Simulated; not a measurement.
**Fe: exchange against strain, a fit and a prediction**

One exchange coupling of Fe was computed for several values of isotropic strain. Fit a simple law to all rows but one, and predict the row left out.

Calculated with an electronic-structure code; PBEsol; plane-wave spin-polarised DFT, collinear, PAW, exchange couplings from one run's states; PAW set soft_1.

The database entry behind the starting cell differs from later determinations by our own check (an axis about 0.7 % long against later determinations), so it need not match the best structure at ambient conditions.

## 1. The structure

It takes space group Im-3m (No. 229, cubic). The conventional cell has a = 2.886 Å, b = 2.886 Å, c = 2.886 Å, α = 90.00°, β = 90.00°, γ = 90.00°. Nearest to Fe lie 8 Fe at 2.50 Å.

As a file:

```cif
data_structure
_symmetry_space_group_name_H-M 'Im-3m'
_symmetry_Int_Tables_number 229
_cell_length_a 2.8860
_cell_length_b 2.8860
_cell_length_c 2.8860
_cell_angle_alpha 90.000
_cell_angle_beta 90.000
_cell_angle_gamma 90.000
_cell_volume 24.04
loop_
_atom_site_label
_atom_site_type_symbol
_atom_site_symmetry_multiplicity
_atom_site_Wyckoff_symbol
_atom_site_fract_x
_atom_site_fract_y
_atom_site_fract_z
_atom_site_occupancy
Fe1 Fe 2 a 0.00000 0.00000 0.00000 1
```

## 2. The reference run

Input file input.yaml:

```yaml
crystal:
  lattice:
    - [-1.443, 1.443, 1.443]
    - [1.443, -1.443, 1.443]
    - [1.443, 1.443, -1.443]
  atoms:
    - { symbol: Fe, position: [0.0, 0.0, 0.0], spin: 2.3 }
magnetization:
  spin_polarized: true
kpoints:
  mp_grid: { grid: [20, 20, 20] }
  band_path:
    path:
      - [0.0, 0.0, 0.0]
      - [0.5, -0.5, 0.5]
      - [0.0, 0.0, 0.5]
      - [0.0, 0.0, 0.0]
      - [0.25, 0.25, 0.25]
      - [0.5, -0.5, 0.5]
      - [0.25, 0.25, 0.25]
    npoints: 11
hamiltonian:
  xc: pbesol
  pseudopotentials: { kind: paw, paw: { folder: soft_1 }, xc_functional: pbe }
scf:
  occupations: { method: fermi_dirac, width: 0.1 }
  lower_state_search: "off"
output:
  write_bands: true
  eigenstates:
    nscf_kmesh: { grid: [20, 20, 20] }
    top_band: c16
    exchange_couplings: { magnetic: [{ species: Fe }] }
checkpoint:
  read: ground.run
```

Started as:

```
$ dft run input.yaml --threads 4 --pin off --max-ram 8192MiB --backend cpu --events-out ev --progress --plain --runs-dir out
```

Numbers of over 12 decimals in the logs are rounded to 6 here.

What it wrote:

```text
[...]
k-point 0 ↑: bands = [... 4 lower, 8.7426, 14.7908, 14.7908, 14.7908, 15.9620, 15.9620, 40.8067, 40.8067, ... 2 higher]
  k-point 1 ↑: bands = [... 4 lower, 8.8423, 14.7644, 14.7891, 14.8428, 15.9352, 15.9641, 40.1636, 40.6770, ... 2 higher]
  k-point 2 ↑: bands = [... 4 lower, 9.1368, 14.6883, 14.7778, 14.9959, 15.8690, 15.9707, 38.5891, 40.2036, ... 2 higher]
  k-point 255 ↓: bands = [... 4 lower, 14.2856, 14.2856, 19.3640, 19.3640, 19.3640, 26.7057, 26.7057, 26.7057, ... 2 higher]
[key lines of the parts left out:]
SCF converged after 2 iterations
Magnetization: 2.2725 μB (9.1363 up, 6.8637 down)
Free energy (F): -4448.793508 eV
Fermi energy:    17.011922 eV
```

Run time: 3.2 min. Hardware: 4 threads of Arm Neoverse V1, shared host; peak memory 0.88 GiB.

The state is ferromagnetic, the couplings are taken by the formula for constrained moments, and E = −Σ J_ij e_i·e_j over ordered pairs of unit vectors. The series follows the Fe–Fe pairs at 2.89 Å that are the strongest in this run. The other runs scale the cell and the atoms with it by 1 + ε, without relaxing, and converge the same order anew.

## 3. The series

| strain ε (%) | J (meV) | mean-field temperature (K) | largest moment (μB) | cheapest rotation on the mesh | gap |
| --- | --- | --- | --- | --- | --- |
| -4 | 5.649 | 1189 | 2.08 | not negative | none |
| -2 | 9.309 | 1073 | 2.19 | not negative | none |
| -1 | 11.04 | 999 | 2.25 | not negative | none |
| 0 | 12.78 | 902 | 2.32 | not negative | none |
| +1 | 14.85 | 810 | 2.40 | not negative | none |
| +2 | ? | ? | ? | ? | ? |
| +4 | 16.95 | 1118 | 2.67 | not negative | none |

The cheapest rotation is the lowest energy of a small turn of the moments; a negative one marks a state that is not the lowest by its couplings. Wanted: J at strain ε = +2 %.

## 4. The fit

J is a net of several terms, and no law is assured; as a first guess try a power of the distance, |J| ∝ d^(−n), a straight line of ln|J| against ln(1 + ε): ln|J| = a + b ln(1 + ε), with n = −b.

| x = ln(1 + ε) | y = ln\|J\| | x − x̄ | y − ȳ | fit |
| --- | --- | --- | --- | --- |
| -0.04082 | 1.731 | -0.0372 | -0.675 | 1.902 |
| -0.02020 | 2.231 | -0.0166 | -0.176 | 2.182 |
| -0.01005 | 2.402 | -0.00640 | -0.00516 | 2.320 |
| 0 | 2.548 | 0.00365 | 0.141 | 2.456 |
| 0.009950 | 2.698 | 0.0136 | 0.291 | 2.591 |
| 0.03922 | 2.830 | 0.0429 | 0.424 | 2.989 |

With x̄ = -0.003651 and ȳ = 2.407, least squares gives b = Σ(x − x̄)(y − ȳ)/Σ(x − x̄)² = 13.58 and a = ȳ − b x̄ = 2.456. At x = 0.01980 the line gives y = 2.725, so J = 15.3 meV.

## 5. Summary of results

| Item | Value |
| --- | --- |
| J predicted by the fit | 15.3 meV |
| J of the withheld run | 16.8 meV |
| mean-field temperature of the withheld run | 821 K |
| largest moment of the withheld run | 2.51 μB |
| its cheapest rotation and gap | not negative, none |

What this shows: The fit predicts 15.3 meV, and the withheld run gave 16.8 meV: a miss of 9.3 %. The line holds the rows used within 19 % of J, so the simple law is only rough over this range. No exponent is read from so poor a fit. At -4, -2 and -1 another pair is stronger than the one followed.

What this leaves open: Computed site moments are counted inside spheres whose size follows the cell. Atoms were strained with the cell and not relaxed. Temperatures are mean-field values for classical spins, which lie above the model's own transition. Against total energies, these couplings put the other orders at 142 meV («antiferro q=(0,0,1/2) +−», self-consistent 208) and 92 meV («antiferro q=(1/2,1/2,1/2) +−», self-consistent 427) a magnetic atom above «ferro +» (free energies at a smearing of 0.1 eV; pairs out to 10.3 Å, the last 1 Å of which moves the sums by up to 13 meV; q in fractions of the reciprocal vectors of the smallest cell). The cell is a database entry; whether it is the phase that this substance takes at low temperature was not checked, so the results belong to this structure alone. Left out of this account: 1 Monte Carlo run that failed a check (kept pairs that miss the full mean field or do not join the spins in all directions, a cold end out of equilibrium, or a doubtful anisotropy). The program's own search for lower states was off in the run that this rests on.

[Logs and program files are shortened in this print: banners, set-up blocks, solver, clock and traceback lines can be left out without a mark of their own.]

[Logs are printed without paths, hosts, clocks, repeated set-up lines and the standing remarks that a program may print on its own settings, such as how far it seeks lower states.]

[Hosts, paths, dates, database ids (printed as entryN), source tags and the programs' standing remarks are cut or masked in the printed files.]

[Where a cell is said to come from a database of computed structures, the database is the Materials Project.]
